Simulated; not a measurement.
# Br_O in Al2O3 (R-3c), charge 0, part 2 of 3

Wanted: the geometry of Br_O at charge 0 in Al2O3 (R-3c), and the states that it brings. We take a cell of 80 host atoms with 1 O taken out and 1 Br put in.

Plane-wave PAW DFT, PBEsol; relaxation and single points of a defect supercell.

So far: Set-up; Geometry, PBEsol.

**3. Single point**

Level of this step: plane-wave PAW DFT, PBEsol; single point of a neutral defect supercell on the structure relaxed with PBEsol; PAW set soft_1.

Defect states can disperse in a cell of this size, so the energy is taken again at a 2×2×2 shifted mesh, on the relaxed structure. This run also reports how far each state near the gap is spread, and the spin density at the nuclei.

The sampling is now a 2×2×2 shifted mesh.

Input file q0_M1.point/input.yaml:

```yaml
crystal:
  checkpoint: "../q0_M1.relax.run"
  host: checkpoint
basis:
  ecutwfc: 420
  xc_grid: 2
hamiltonian:
  xc: pbesol
  pseudopotentials: { kind: paw, paw: { folder: soft_1 }, xc_functional: pbe }
kpoints:
  mp_grid: { grid: [2, 2, 2], shift: [0.5, 0.5, 0.5] }
magnetization:
  spin_polarized: true
  initial_magnetization: 1
  spin_locking: { lock_magnetization: hard }
scf:
  occupations: { method: fermi_dirac, width: 0.01 }
  max_iter: 60
output:
  forces: true
  eigenvalues: true
  charged_corrections:
    epsilon: [3.29, 3.29, 3.26]
    static_epsilon: [9.66, 9.66, 11.75]
    defect_position: [0.625, 0.277916, 0.472084]
  eigenstates: { localisation: true }
  populations: true
  efg: {}
  band_densities: [{ bands: [v1, v1] }, { bands: [c1, c1] }]
  write_density: true
  write_potential: true
  volumetric_format: npy
checkpoint:
  read: "../q0_M1.relax.run"
  write: "../q0_M1.point.run"
  compress: false
  write_wavefunctions: false
  write_every: 100000
```

Started as:

```bash
$ dft run input.yaml --threads 4 --pin off --max-ram 7536MiB --backend cpu --events-out ev --progress --plain --runs-dir out
```

Numbers of over 12 decimals in the logs are rounded to 6 here.

The program printed:

```text
[...]
crystal.checkpoint: the structure is that of <dir>, a `relax` run, at its step 6: its result, under pbesol at a charge of 0 e; 80 atoms read, 0 with a starting moment; crystal.structure_sha256 for this input is
[...]
Crystal: 80 atoms, lattice volume = 684.717 Å³
Basis set: ecut = 420 eV, 13355 PW (Γ), exchange–correlation on 144×144×144 points (8 copies of the dense FFT grid, shifted against one another)
Bands: 273, of which v1, the nominal top of the filled ones, is band 193 counted from 1 (192 counted from 0)
Symmetry: 1 space group operations
[...]
k-points: 4 of 8 (time reversal used)
[...]
Starting moments: Σ|m| = 1 μB on 80 of 80 sites; this step starts from the density that it was given
[...]
SCF iter   7: F=-45996.877771 eV  HF=-45996.877771 eV  |F-HF|=1.42e-9  |Δ(HF+E_count)|=   4.78e-9  Δρ=3.51e-7 (↑3.18e-7 ↓3.51e-7)  dr2=2.04e-9  dr2_m=4.78e-11  M=1.000 μB ∫|m|=1.010 μB  ethr=1.67e-12  ⟨swp⟩=6.5  Hψ=9536  notcnv=0
SCF 1 converged in 7 iterations: F = -45996.877771 eV  dr2 = 2.04e-9
[...]
SCF converged after 7 iterations
Stability checked in part: among states of this total moment the steps that led to this state did not find it unstable. No probe was made; neither looks for a lower state of another moment (fixed_total_moment; see scf.lower_state_search)
Magnetization: 1.0000 μB (193.0000 up, 192.0000 down)
Absolute magnetization: 1.0096 μB (∫|ρ↑−ρ↓|, with the PAW one-centre terms)
[...]
Per-site moments (μB) at R_I (Å): [(0.0044036, 0.756028), (0.00277104, 0.722594), (0.00348027, 0.764720), [... 77 left out ...]
Free energy (F): -45996.877771 eV
[...]
Internal energy: -45996.877771 eV  (E = F + TS)
E sigma→0 (E₀):  -45996.877771 eV
Fermi energy:    14.568661 (↑ 15.229225, ↓ 11.077920) eV
[...]
--- Forces (eV/Å), atoms counted from 1 ---
  atom   1  Al     0.00362738    -0.00843047     0.00281849
  atom   2  Al    -0.00555049    -0.01002512    -0.01766731
  [... 13 atoms left out ...]
  atom  16  O      0.01104494     0.00836015     0.00872069
  [... 1 atom left out ...]
  atom  18  O     -0.02410831     0.02065800     0.00788779
  [... 22 atoms left out ...]
  atom  41  Al     0.01091693     0.00100610     0.01608747
  [... 7 atoms left out ...]
  atom  49  Br     0.00061887     0.00298150    -0.00126562
  [... 3 atoms left out ...]
  atom  53  Al     0.00036578    -0.00441991    -0.01005274
  atom  54  Al     0.00367939    -0.00196039     0.01473431
  [... 2 atoms left out ...]
  atom  57  O     -0.02318179    -0.01191186     0.00029647
  atom  58  O     -0.00624302     0.03009668    -0.00785236
  [... 21 atoms left out ...]
  atom  80  O     -0.01241880    -0.00586401    -0.01030812
  max |Σ_I F_I| component: 2.85e-6 eV/Å
--- PAW observables at the nuclei: V_zz in 10²¹ V/m², potentials from the cell's mean, atoms counted from 1 ---
  [... 2 lines on atoms farther from the defect left out ...]
  atom   2  Al V_zz =    -1.886165   η = 0.9626   by run symmetry: allowed
            electrostatic potential = -1232.154814 V   contact ρ = 10083.035627 e/Å³   contact ρ_s (e/Å³): all electrons +0.379040, valence +0.387857
  [... 26 lines on atoms farther from the defect left out ...]
  atom  16  O  V_zz =    +3.342914   η = 0.7501   by run symmetry: allowed
[...]
atom  18  O  V_zz =    -3.557771   η = 0.7755   by run symmetry: allowed
[...]
atom  41  Al V_zz =    -1.885107   η = 0.9601   by run symmetry: allowed
[...]
atom  49  Br V_zz =   -11.937043   η = 0.6852   by run symmetry: allowed
[...]
atom  53  Al V_zz =    -1.875431   η = 0.9400   by run symmetry: allowed
[...]
atom  54  Al V_zz =    -1.872541   η = 0.9382   by run symmetry: allowed
[...]
atom  57  O  V_zz =    -3.159786   η = 0.7172   by run symmetry: allowed
[...]
atom  58  O  V_zz =    -3.558008   η = 0.7752   by run symmetry: allowed
[...]
atom  80  O  V_zz =    +3.344000   η = 0.7510   by run symmetry: allowed
[...]
--- Band table (eV; the first three rows and the last of 8) ---
[...]
[... further k-points left out ...]
--- Löwdin populations: 80 sites ---
  site symbol       q [e]    m [muB]
     0     Al      1.7508     0.0194
     1     Al      1.8781     0.0177
  [... 13 atoms left out ...]
    15      O      6.7785     0.0086
  [... 1 atom left out ...]
    17      O      6.7780     0.0092
  [... 22 atoms left out ...]
    40     Al      1.8781     0.0177
  [... 7 atoms left out ...]
    48     Br      6.6767     0.0057
  [... 3 atoms left out ...]
    52     Al      1.8412     0.0260
    53     Al      1.8412     0.0259
  [... 2 atoms left out ...]
    56      O      6.7771     0.0092
    57      O      6.7780     0.0092
  [... 21 atoms left out ...]
    79      O      6.7785     0.0086
  spilling = 0.008047 (of n_electrons = 385.000000)
--- Band densities, each state counted as filled ---
  window                                       electrons  max residual (eV)  cut levels
  bands: [v1, v1]                    1.000000 + 1.000000             4.4e-4           0
  bands: [c1, c1]                    1.000000 + 1.000000             5.0e-4           0
```

Elapsed: 2.7 min, on 4 threads of Intel Xeon Platinum 8259CL at 2.50GHz (Skylake/Cascade Lake), shared host; peak memory 4 GiB.

In the SCF lines HF is the Harris–Foulkes energy and dr2 the Hartree energy of the density residual, in eV; the loop may stop once dr2 is under the threshold and the program's other checks hold. Hψ counts applications of the Hamiltonian.

Under PBEsol at a 2×2×2 shifted mesh the largest force component on this structure is 0.04 eV/Å.

States next to the filling edge at the first k-point, on the run's own zero (eigenstates.tsv). The participation number counts the atoms that a state is spread over, of 80; bands count from 0.

```tsv
spin	band	energy (eV)	occupation	participation	largest share on	share
down	186	7.543	1.00	41.5	O45	0.04
down	187	7.625	1.00	37.5	O66	0.07
down	188	7.629	1.00	42.5	O10	0.04
down	189	7.760	1.00	32.6	Br49	0.07
down	190	7.973	1.00	11.3	Br49	0.24
down	191	8.003	1.00	17.3	Br49	0.16
down	192	14.143	0.00	78.6	Al53	0.02
down	193	15.556	0.00	55.1	Br49	0.06
down	194	15.649	0.00	17.9	Br49	0.14
down	195	15.961	0.00	13.7	Br49	0.19
down	196	16.389	0.00	34.1	Br49	0.11
up	187	7.611	1.00	37.2	O66	0.07
up	188	7.615	1.00	42.6	O10	0.04
up	189	7.746	1.00	32.5	Br49	0.07
up	190	7.961	1.00	11.3	Br49	0.24
up	191	7.990	1.00	17.2	Br49	0.17
up	192	14.093	1.00	78.6	Al53	0.02
up	193	15.510	0.00	65.5	Br49	0.04
up	194	15.620	0.00	15.1	Br49	0.16
up	195	15.935	0.00	13.9	Br49	0.19
up	196	16.349	0.00	36.7	Br49	0.10
up	197	16.418	0.00	45.2	Br49	0.07
```

Valence electrons by atom (Löwdin), nearest atoms first, with the excess over far atoms of the same element, which can also hold differences between inequivalent host sites (the log counts sites from 0):

```tsv
atom	distance from the centre (Å)	electrons	excess
Br49	0.17	6.677	-
Al54	2.18	1.841	0.087
Al53	2.19	1.841	0.087
Al41	2.28	1.878	0.124
Al2	2.28	1.878	0.124
O80	2.55	6.779	0.001
O16	2.55	6.778	0.001
O58	2.68	6.778	0.001
```

The atoms' spheres hold 0.45 of the 1 μB, none over 0.01 μB.

Isotropic hyperfine couplings from the contact spin densities (Fermi contact term with core polarisation, no dipolar part), the largest:

```tsv
atom	isotope	distance from the centre (Å)	contact spin density (e/Å³)	A (MHz)
Br49	79Br	0.17	1.50	249.4
Al62	27Al	3.20	0.640	110.5
Al11	27Al	3.20	0.640	110.5
Al73	27Al	3.42	0.596	103.0
Al44	27Al	3.42	0.596	103.0
Al53	27Al	2.19	0.589	101.7
Al54	27Al	2.18	0.587	101.4
Al42	27Al	3.94	0.546	94.3
Al1	27Al	3.95	0.546	94.3
Al63	27Al	3.60	0.520	89.8
```

Spin density in the ac plane at fractional y = 0.278, through the centre, with atoms of Al and O and Br within 0.45 Å of it.

Values in units of 1e-2 e/Å³, 13 rows by 16 columns, each cell a mean:
```
0.1 0.5 1.2 0.1 0.2 0.1 0.1 0.0 0.1 0.4 1.2 0.1 0.1 0.1 0.1 0.1
0.1 0.1 0.1 0.1 0.2 0.2 0.2 0.1 0.1 0.1 0.1 0.1 0.1 0.1 0.1 0.1
0.0 0.0 0.1 0.2 0.4 0.2 0.2 0.2 0.0 0.0 0.2 0.3 0.4 0.2 0.1 0.1
0.1 0.0 0.1 0.2 0.3 0.3 0.2 0.2 0.1 0.0 0.2 0.4 0.4 0.3 0.2 0.1
0.1 0.1 0.1 0.2 0.1 0.1 0.1 0.1 0.1 0.0 0.1 0.3 0.2 0.1 0.1 0.1
0.0 0.1 0.1 0.1 0.0 0.1 0.0 0.0 0.0 0.1 0.1 0.1 0.0 0.1 0.1 0.1
0.0 0.7 0.8 0.1 0.0 0.1 0.1 0.0 0.0 0.2 0.2 0.0 0.0 0.2 0.2 0.1
0.1 0.1 0.6 0.1 0.1 0.1 0.1 0.0 0.0 0.1 0.1 0.1 0.1 0.1 0.1 0.1
0.1 0.1 0.1 0.1 0.2 0.1 0.2 0.1 0.0 0.0 0.0 0.0 0.1 0.1 0.2 0.2
0.1 0.0 0.1 0.2 0.3 0.3 0.2 0.1 0.0 0.0 0.1 0.1 0.1 0.1 0.1 0.2
0.3 0.1 0.1 0.2 0.2 0.2 0.2 0.1 0.1 0.1 0.2 0.3 0.2 0.1 0.2 0.3
0.1 0.2 0.2 0.2 0.1 0.1 0.1 0.2 0.1 0.1 0.3 0.3 0.1 0.0 0.1 0.2
0.1 0.5 0.3 0.1 0.0 0.2 0.1 0.1 0.0 0.3 0.2 0.1 0.1 0.4 0.1 0.2
```
Columns run along a (10.3 Å), rows up along c (10.3 Å). Atoms in or near the plane, at fractional coordinates: Al at (0.32, 0.32), O at (0.12, 0.47), Al at (0.33, 0.82), O at (0.37, 0.53), O at (0.13, 0.97), Al at (0.87, 0.29), O at (0.87, 0.03), Br at (0.62, 0.45), Al at (0.82, 0.83), O at (0.88, 0.53), O at (0.63, 0.97).

Valence density in the ac plane at fractional y = 0.278, through the centre, with atoms of Al and O and Br within 0.45 Å of it. It is the smooth field of the valence electrons, not physical close to the nuclei.

Ten steps, logarithmic in the rise over the least value, from '_' (0.0 e/Å³) to '@' (7.5 e/Å³), each cell a mean:
```
::++##@@@@##==::--++**##**==::--**@@@@%%**--::==**##**++--
::::++##%%%%++--::--==++++--::::==**%%%%**==::::--======::
::..::==++**++--::..::----::::....--==++++==::....::--::::
--::::..::::--::..____..::::----::....::::::::..__..::::::
====--::..____..........::::--====--..____..........::::--
==++++==::________..::::::::--++++++--..______..::::::::--
--==++==--..________..::::::::--++++==--..______..::::::::
..::------::..________........::--====--::..______........
..::::::::::::::::....____....::::::::::::::::::....__....
::------::::::--====--::....::--------::::::--====--::....
--++****==::::==++##**==::::--==++++++==::::==**##**==::::
--**%%@@##++----++##%%##==----++++++++++==----++##%%**==::
--++%%@@@@##==----++####++--::==++==..++++==----**####++--
::::++##%%##++--::--==++==--::--==++====**++--::--==++==--
....::--++++++--::..::----::....::==++++**++==--::::----::
::::::..::::--::..____..::::::::::::--======----......::::
--====::..__............::::--==--::....::::::::::......::
==++++==--..______..::::::::--==++==::..______..::::::::::
--==++++==::______....::::::::--====--::________..::::::::
::::--====--..______..........::------::....______....::::
..::::::::::::::................::::::::::::::::..........
::------::::::----==--::......::----::::::--======--::....
--++**++==::::--++****++--::::==****++--::--==**##**==::::
--**%%@@##++--::==**%%##++--::==##@@%%**--::--**%%%%**==::
```
Columns run along a (10.3 Å), rows up along c (10.3 Å). Atoms in or near the plane, at fractional coordinates: Al at (0.32, 0.32), O at (0.12, 0.47), Al at (0.33, 0.82), O at (0.37, 0.53), O at (0.13, 0.97), Al at (0.87, 0.29), O at (0.87, 0.03), Br at (0.62, 0.45), Al at (0.82, 0.83), O at (0.88, 0.53), O at (0.63, 0.97).

Electrostatic potential energy in the ac plane at fractional y = 0.278, through the centre, with atoms of Al and O and Br within 0.45 Å of it. With pseudopotentials it is smooth inside the atoms' cores, unlike the true potential.

Ten even steps from '_' (-29 eV) to '@' (14 eV), each cell a mean:
```
%%##::____::%%%%%%##==--++%%%%%%++______**%%%%%%**--==%%%%
%%%%##--__..********####%%%%%%%%%%++....==##++++**##%%%%%%
@@@@@@@@##**##**++**++**%%@@@@@@@@@@%%######++****++##@@@@
@@@@@@@@@@@@@@##++%%%%++**%%@@@@@@@@@@@@@@%%****@@##++##@@
%%@@@@@@@@@@@@%%****##**++##@@%%@@@@@@@@@@@@##******++**%%
%%##%%@@@@@@@@@@%%##++++++##%%%%##%%@@@@@@@@@@%%**++++**%%
%%%%####%%@@@@@@@@@@%%%%##%%@@%%######%%@@@@@@@@@@%%%%%%%%
@@%%##****%%@@@@@@@@@@@@@@@@@@@@%%##**##%%@@@@@@@@@@@@@@@@
@@@@##**++**%%@@@@@@@@@@@@@@@@@@%%%%****##%%@@@@@@@@@@@@@@
@@@@%%##****##%%@@%%@@@@@@@@@@%%%%%%######%%@@@@@@@@@@@@@@
@@%%++**%%%%%%%%**--++%%@@@@%%**----++##%%%%@@**==**%%@@@@
%%++..__--%%%%@@##::..==%%@@%%++______::##%%@@##....==%%%%
%%##::____--%%%%%%**----##@@%%##..______::##%%@@**----##%%
%%@@##--....****++**####%%@@@@%%**..______==##########%%@@
@@@@@@@@######++++**++##%%@@@@@@@@**--....==##**++++##%%@@
@@@@@@@@@@@@%%****%%%%++##@@@@@@@@@@%%##**####**++**++**%%
%%%%@@@@@@@@@@%%****##**++%%@@@@@@@@@@@@@@@@%%##++**##++**
######%%@@@@@@@@%%**++++++##%%%%%%%%@@@@@@@@@@@@##++++++++
%%%%####%%@@@@@@@@@@%%####%%%%%%####%%%%@@@@@@@@@@%%##****
%%%%##**##%%@@@@@@@@@@@@@@@@@@%%##****##%%@@@@@@@@@@@@%%%%
@@@@%%##****%%@@@@@@@@@@@@@@@@@@%%**++++##%%@@@@@@@@@@@@@@
@@@@@@%%##**##%%@@@@@@@@@@@@@@@@@@%%##**##%%@@%%%%@@@@@@@@
@@%%****%%%%%%%%%%++++##@@@@@@@@**++##%%%%%%%%++--++%%@@@@
%%**..__--##%%%%%%==..--##%%%%%%--__..++%%%%%%**....++%%%%
```
Columns run along a (10.3 Å; values clipped at the 3rd and 97th percentile), rows up along c (10.3 Å). Atoms in or near the plane, at fractional coordinates: Al at (0.32, 0.32), O at (0.12, 0.47), Al at (0.33, 0.82), O at (0.37, 0.53), O at (0.13, 0.97), Al at (0.87, 0.29), O at (0.87, 0.03), Br at (0.62, 0.45), Al at (0.82, 0.83), O at (0.88, 0.53), O at (0.63, 0.97).

(Continued in part 3 of 3.)

[Logs are printed without paths, hosts, clocks, repeated set-up lines and the standing remarks that a program may print on its own settings, such as how far it seeks lower states.]

[Hosts, paths, dates, database ids (printed as entryN), source tags and the programs' standing remarks are cut or masked in the printed files.]

[A defect's name tells the site on which it was built; relaxed atoms can leave that site.]

[For some hosts the program warned that the k-mesh of the response run may be too coarse for force constants and the static dielectric constant; such warnings are not shown here.]
